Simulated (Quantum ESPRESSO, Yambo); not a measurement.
CsI (Pm-3m), treated twice.

```xyz
2
Lattice="4.5667 0.0000 0.0000 0.0000 4.5667 0.0000 0.0000 0.0000 4.5667" Properties=species:S:1:pos:R:3 pbc="T T T"
Cs    0.0000    0.0000    0.0000
I     2.2833    2.2833    2.2833
```

The cell and positions come from the Crystallography Open Database and are kept as given unless a step says otherwise. Spin-orbit coupling is left out unless a run names it.

The first (Yambo, G0W0 on PBE, norm-conserving files, 4×4×4 mesh, 179 bands, screening to 156.5 eV, Godby-Needs plasmon pole) moved the gap on the mesh from 3.89 eV to 5.68 eV.

Q: What gap does the second give (Yambo, one-shot Hartree-Fock on PBE, norm-conserving files, 4×4×4 mesh, 179 bands, static)?

10.50 eV, that is +4.83 eV from the first. Without screening, exchange opens the gap far too much.

The many-body steps are scalar-relativistic: spin-orbit coupling is not in them.

Wall times in the study that this comes from, which may hold more runs than are used here (CsI, 2 atoms, k-mesh 4×4×4, cutoff 76 Ry), all on 4 MPI ranks of Arm Neoverse V1, shared host:

| program | run | level | bands | wall time |
| --- | --- | --- | --- | --- |
| Quantum ESPRESSO's pw.x | SCF | PBE | – | 7.7 s |
| Quantum ESPRESSO's pw.x | states at fixed density | PBE | 414 | 2.6 min |

Each time is that of one step. Some steps read the files of earlier runs, which need not all be listed here.

[Paths, hosts, dates, memory and timing lines, banners, echoed tables and standing remarks are left out of the program output.]

[Logs are printed without paths, hosts, clocks, repeated set-up lines and the standing remarks that a program may print on its own settings, such as how far it seeks lower states.]

[Runs of the session that timed out or met a known fault of the program may be left out.]

[Hosts, paths, dates, database ids (printed as entryN), source tags and the programs' standing remarks are cut or masked in the printed files.]

[This study's Quantum ESPRESSO runs used version 7.5.]
